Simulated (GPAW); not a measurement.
# CdS (Hawleyite): optical spectrum from first principles

Wanted: where CdS (Hawleyite) starts to absorb, how strongly, and its refractive index.

Main program and level: GPAW 26.7.0; DFT, PBE, plane-wave PAW (GPAW data sets), scalar-relativistic, RPA, optical limit.

### 1. Set-up

It takes space group F-43m (No. 216, cubic). Conventional cell: a = 5.833 Å, b = 5.833 Å, c = 5.833 Å, α = 90.00°, β = 90.00°, γ = 90.00°. Nearest to Cd lie 4 S at 2.53 Å. S has 4 Cd at 2.53 Å nearest. Farther neighbours and most contacts between anions are not listed.

As a file:

```cif
data_structure
_symmetry_space_group_name_H-M 'P 1'
_symmetry_Int_Tables_number 1
_cell_length_a 4.1246
_cell_length_b 4.1246
_cell_length_c 4.1246
_cell_angle_alpha 60.000
_cell_angle_beta 60.000
_cell_angle_gamma 60.000
_cell_volume 49.62
loop_
_atom_site_label
_atom_site_type_symbol
_atom_site_fract_x
_atom_site_fract_y
_atom_site_fract_z
_atom_site_occupancy
Cd1 Cd 0.00000 0.00000 0.00000 1
S2 S 0.75000 0.75000 0.75000 1
```

### 2. Dielectric function, RPA

Transitions between filled and empty bands, summed over the zone, give the optical response, so mesh, band count and broadening shape it.

The induced potential is part of this response.

df.py reads:

```python
from gpaw.response.df import DielectricFunction

df = DielectricFunction('full.gpw', frequencies={'type': 'nonlinear', 'domega0': 0.03, 'omega2': 8},
                        ecut=50,
                        eta=0.15,
                        nbands=34,
                        txt='df.txt')
for direction in ['x', 'z']:
    df.get_dielectric_function(xc='RPA', direction=direction, filename=f'df_{direction}.csv')
```

The run is started by

```bash
> OMP_NUM_THREADS=1 python df.py
```

The log of the run:

```text
Using integrator: PointIntegrator
NonLinearFrequencyDescriptor(from 0.000 to 48.339 eV, 461 points)
Nonperiodic BCs:  [False False False]
Using integrator: PointIntegrator
NonLinearFrequencyDescriptor(from 0.000 to 48.339 eV, 461 points)
Nonperiodic BCs:  [False False False]

Calculating chi0 body with:
    Ground state adapter containing:
    Number of spins: 1
    Number of kpoints: 1000
    Number of irreducible kpoints: 47
    Number of completely occupied states: 9
    Number of partially occupied states: 9

    Linear response parametrization:
    q_c: [0.0, 0.0, 0.0]
    Number of frequency points: 461
    Planewave cutoff: 50.0
    Number of bands: 34
    Number of planewaves: 51
    Broadening (eta): 0.15

Integrating chi0 body.

Symmetries of q_c:
    Direct symmetries (Uq -> q): 24
    Indirect symmetries (TUq -> q): 24
In total 48 allowed symmetries.

47 groups of equivalent kpoints. 95.3% reduction.

Integral kind: spectral function

Calculating chi0 optical extensions with:
    Ground state adapter containing:
    Number of spins: 1
    Number of kpoints: 1000
    Number of irreducible kpoints: 47
    Number of completely occupied states: 9
    Number of partially occupied states: 9

    Linear response parametrization:
    Number of frequency points: 461
    Planewave cutoff: 50.0
    Number of bands: 34
    Number of planewaves: 51
    Broadening (eta): 0.15
Integrating chi0 head and wings.

Symmetries of q_c:
    Direct symmetries (Uq -> q): 24
    Indirect symmetries (TUq -> q): 24
In total 48 allowed symmetries.

47 groups of equivalent kpoints. 95.3% reduction.

Integral kind: spectral function wings
```

Run time: 8.4 s. Hardware: 1 thread of Intel Xeon Platinum 8375C at 2.90GHz (Ice Lake), shared host; peak memory 0.28 GiB.

Numbers from this step:

- electronic dielectric constant ε∞, mean over x, y and z (by symmetry where fewer were run): 5.934
- main peak of Im epsilon, first axis: 5.999 eV

Some rows of df_x.csv (energy; Re and Im without local fields; Re and Im with them):

```text
0.000000, 6.552852, -0.000000, 5.933894, -0.000000
0.429336, 6.659388, 0.085150, 6.037686, 0.083335
0.878195, 7.130035, 0.422934, 6.500922, 0.422009
1.347938, 6.579806, 0.681117, 5.912091, 0.679538
1.840057, 6.881488, 2.395826, 6.196973, 2.398997
2.356191, 6.908828, 1.603076, 6.132706, 1.577980
2.898142, 7.082284, 2.464316, 6.218451, 2.393292
3.467895, 6.917042, 3.020566, 5.912536, 2.856429
4.067647, 6.400140, 4.260070, 5.307495, 3.954139
4.699832, 5.132701, 3.824971, 3.757381, 3.555800
5.367152, 5.838534, 5.466609, 4.169090, 4.497700
6.072622, 2.575432, 8.597616, 1.948739, 6.443813
6.819608, 1.748415, 6.036217, 1.194082, 4.038290
7.611886, -1.082637, 7.740561, 0.912467, 5.505433
8.453705, -2.644245, 4.159120, -1.032390, 4.315623
9.349861, -1.533788, 2.277682, -0.983152, 2.320473
10.305790, -0.804680, 1.706587, -0.417832, 1.589184
11.327680, -0.456131, 1.660787, -0.009769, 1.368058
12.422601, -0.453166, 1.219329, -0.008510, 1.203681
13.598673, -0.089491, 0.860893, 0.163441, 0.843875
```

The Im ε, E ∥ x or z has structure finer than the step of the table below, so its rows give means over 0.25 eV, whole bins alone (the curve runs from 0 to 14.0 eV). Peaks (eV: height): 1.840: 2.40, 3.850: 5.17, 4.245: 5.26, 6.021: 6.60, 7.670: 5.51.

Values under the direct gap are tails of Lorentzian lines. Table of Im ε, E ∥ x or z by photon energy; means over each step:

photon energy (eV), Im ε, E ∥ x or z and a bar:
```
     0.25       0.04 
     0.50       0.11 
     0.75       0.26 #
     1.00       0.86 ####
     1.25       0.98 ####
     1.50       0.72 ###
     1.75       1.81 ########
     2.00       1.73 ########
     2.25       1.57 #######
     2.50       1.76 ########
     2.75       2.19 ##########
     3.00       2.62 ############
     3.25       2.89 #############
     3.50       2.91 #############
     3.75       4.37 ####################
     4.00       4.35 ####################
     4.25       4.95 #######################
     4.50       4.47 #####################
     4.75       3.61 #################
     5.00       4.37 ####################
     5.25       4.80 ######################
     5.50       5.05 #######################
     5.75       6.18 #############################
     6.00       6.48 ##############################
     6.25       5.88 ###########################
     6.50       4.92 #######################
     6.75       4.28 ####################
     7.00       4.36 ####################
     7.25       4.69 ######################
     7.50       5.13 ########################
     7.75       5.24 ########################
     8.00       4.72 ######################
     8.25       4.56 #####################
     8.50       4.19 ###################
     8.75       3.38 ################
     9.00       2.71 ############
     9.25       2.46 ###########
     9.50       2.20 ##########
     9.75       1.84 ########
    10.00       1.67 ########
    10.25       1.61 #######
    10.50       1.55 #######
    10.75       1.48 #######
    11.00       1.49 #######
    11.25       1.36 ######
    11.50       1.49 #######
    11.75       1.48 #######
    12.00       1.28 ######
    12.25       1.16 #####
    12.50       1.21 #####
    12.75       1.16 #####
    13.00       1.04 #####
    13.25       0.91 ####
    13.50       0.85 ####
    13.75       0.90 ####
```

The Re ε, E ∥ x or z by photon energy:

photon energy (eV), Re ε, E ∥ x or z and a bar from the least value:
```
      0.0       5.93 ###########################
      0.5       6.08 ############################
      1.0       6.64 ##############################
      1.5       6.37 #############################
      2.0       5.61 ##########################
      2.5       6.06 ############################
      3.0       6.34 #############################
      3.5       6.04 ############################
      4.0       4.86 #######################
      4.5       3.96 ####################
      5.0       4.76 #######################
      5.5       4.59 ######################
      6.0       2.48 ##############
      6.5       0.98 ########
      7.0       1.74 ###########
      7.5       1.40 ##########
      8.0      -0.15 ####
      8.5      -1.13 
      9.0      -1.21 
      9.5      -1.00 #
     10.0      -0.57 ##
     10.5      -0.31 ###
     11.0      -0.21 ####
     11.5       0.01 #####
     12.0      -0.22 ####
     12.5      -0.03 #####
     13.0      -0.13 ####
     13.5       0.09 #####
```

The Im ε, E ∥ x or z has structure finer than the step of the table below, so its rows give means over 0.5 eV, whole bins alone (the curve runs from 0 to 14.0 eV). Peaks (eV: height): without local fields 3.85: 5.48, 4.24: 5.66, 5.97: 8.84, 7.55: 7.85; with local fields 1.84: 2.40, 3.85: 5.17, 4.24: 5.26, 6.02: 6.60, 7.67: 5.51.

Values under the direct gap are tails of Lorentzian lines. Table of Im ε, E ∥ x or z by photon energy; means over each step:

| photon energy (eV) | without local fields | with local fields |
| --- | --- | --- |
| 0.5 | 0.118 | 0.116 |
| 1.0 | 0.805 | 0.809 |
| 1.5 | 0.903 | 0.897 |
| 2.0 | 1.82 | 1.82 |
| 2.5 | 1.80 | 1.76 |
| 3.0 | 2.69 | 2.61 |
| 3.5 | 3.38 | 3.16 |
| 4.0 | 4.94 | 4.62 |
| 4.5 | 4.68 | 4.42 |
| 5.0 | 5.00 | 4.30 |
| 5.5 | 6.53 | 5.20 |
| 6.0 | 8.44 | 6.34 |
| 6.5 | 6.89 | 5.00 |
| 7.0 | 6.86 | 4.36 |
| 7.5 | 7.44 | 5.11 |
| 8.0 | 5.72 | 4.77 |
| 8.5 | 3.99 | 4.13 |
| 9.0 | 2.67 | 2.78 |
| 9.5 | 2.13 | 2.17 |
| 10.0 | 1.78 | 1.68 |
| 10.5 | 1.70 | 1.54 |
| 11.0 | 1.65 | 1.45 |
| 11.5 | 1.66 | 1.47 |
| 12.0 | 1.23 | 1.29 |
| 12.5 | 1.15 | 1.19 |
| 13.0 | 0.918 | 1.04 |
| 13.5 | 0.856 | 0.868 |

The reflectivity at normal incidence, E ∥ x or z by photon energy; read off at these points:

photon energy (eV), reflectivity at normal incidence, E ∥ x or z (%) and a bar from the least value:
```
    0.000       17.5 ######
    0.250       17.6 ######
    0.500       17.9 ######
    0.750       18.6 #######
    1.000       19.7 ########
    1.250       17.3 ######
    1.500       18.9 ########
    1.750       21.2 ##########
    2.000       17.6 ######
    2.250       18.3 #######
    2.500       19.1 ########
    2.750       20.8 ##########
    3.000       21.0 ##########
    3.250       20.9 ##########
    3.500       20.6 ##########
    3.750       25.1 ###############
    3.807       25.6 ###############
    4.000       21.7 ###########
    4.250       24.9 ###############
    4.500       22.3 ############
    4.750       18.5 #######
    5.000       22.3 ############
    5.250       23.3 #############
    5.500       24.0 ##############
    5.750       27.6 ##################
    6.000       29.7 ####################
    6.073       30.0 ####################
    6.250       29.8 ####################
    6.500       26.8 #################
    6.750       24.2 ##############
    7.000       22.8 ############
    7.250       24.7 ##############
    7.500       26.5 #################
    7.750       31.2 ######################
    8.000       30.8 ######################
    8.250       32.1 #######################
    8.500       35.7 ###########################
    8.750       38.1 ##############################
    9.000       35.8 ###########################
    9.250       34.3 ##########################
    9.500       33.9 #########################
    9.750       33.2 ########################
   10.000       28.3 ###################
   10.250       25.9 ################
   10.500       23.6 #############
   10.750       21.7 ###########
   11.000       21.8 ###########
   11.250       19.1 ########
   11.500       17.9 ######
   11.750       21.7 ###########
   11.866       22.1 ###########
   12.000       22.0 ###########
   12.250       18.8 ########
   12.500       18.0 #######
   12.750       19.4 ########
   13.000       20.2 #########
   13.250       17.8 ######
   13.500       15.0 ###
   13.750       12.4
```

The loss function −Im 1/ε at q → 0, E ∥ x or z has structure finer than the step of the table below, so its rows give means over 0.5 eV, whole bins alone (the curve runs from 0 to 14.0 eV). Peaks (eV: height): 13.51: 1.19.

Values under the direct gap are tails of Lorentzian lines. Table of loss function −Im 1/ε at q → 0, E ∥ x or z by energy loss; means over each step:

| energy loss (eV) | loss function −Im 1/ε at q → 0, E ∥ x or z |
| --- | --- |
| 0.5 | 0.00307 |
| 1.0 | 0.0201 |
| 1.5 | 0.0211 |
| 2.0 | 0.0470 |
| 2.5 | 0.0424 |
| 3.0 | 0.0572 |
| 3.5 | 0.0629 |
| 4.0 | 0.0915 |
| 4.5 | 0.125 |
| 5.0 | 0.108 |
| 5.5 | 0.114 |
| 6.0 | 0.136 |
| 6.5 | 0.194 |
| 7.0 | 0.205 |
| 7.5 | 0.185 |
| 8.0 | 0.209 |
| 8.5 | 0.225 |
| 9.0 | 0.304 |
| 9.5 | 0.385 |
| 10.0 | 0.529 |
| 10.5 | 0.621 |
| 11.0 | 0.678 |
| 11.5 | 0.680 |
| 12.0 | 0.765 |
| 12.5 | 0.837 |
| 13.0 | 0.963 |
| 13.5 | 1.13 |

Optical constants at common wavelengths, from n + ik = √ε:

| wavelength (nm) | n | k | R (%) | 1/α |
| --- | --- | --- | --- | --- |
| 1550 | 2.53 | 0.058 | 18.8 | 2.1 µm |
| 1064 | 2.45 | 0.263 | 18.2 | 322 nm |
| 800 | 2.56 | 0.146 | 19.4 | 436 nm |
| 450 | 2.59 | 0.443 | 20.8 | 81 nm |
| 405 | 2.55 | 0.552 | 21.0 | 58 nm |
| 365 | 2.51 | 0.608 | 20.8 | 48 nm |
| 193 | 1.75 | 1.460 | 27.8 | 11 nm |

Below the direct gap, k and the depth come from the tails of the Lorentzian lines, not from transitions.

Rows near the edge hang on the gap, which this functional as a rule makes too small, and phonon-assisted absorption is left out.

### 3. Outcome

```yaml
electronic_dielectric_constant_eps_infinity_mean_over_x_y_and_z_by_symmetry_where_fewer_were_run_rpa: 5.93
main_peak_of_im_epsilon_first_axis: 6.00 eV
```

At this level (PBE, RPA) CdS has ε∞ = 5.93 and n = 2.53 at 1550 nm, and Im ε peaks at 6.0 eV. Local fields change the static value along x from 6.55 to 5.93 (-9 %). Distinct maxima of Im ε, read by a parabola through the highest points, lie at 3.85 eV (5.2), 4.26 eV (5.3), 6.00 eV (6.6) and 7.64 eV (5.5). Excitons and phonon-assisted transitions are missing; PBE gaps are as a rule too small, which pulls the onset down and ε∞ up. The sum runs over mesh points, so small or evenly spaced maxima can still be ripples of the mesh. In this version of GPAW the matrix elements of the optical limit are incomplete, which can lower ε − 1 by up to a tenth where first-row anions or d states rule, and shift it by more in d metals.

[Machine, clock and banner lines and Python warnings are left out of the logs.]

[Logs are printed without paths, hosts, clocks, repeated set-up lines and the standing remarks that a program may print on its own settings, such as how far it seeks lower states.]

[Hosts, paths, dates, database ids (printed as entryN), source tags and the programs' standing remarks are cut or masked in the printed files.]
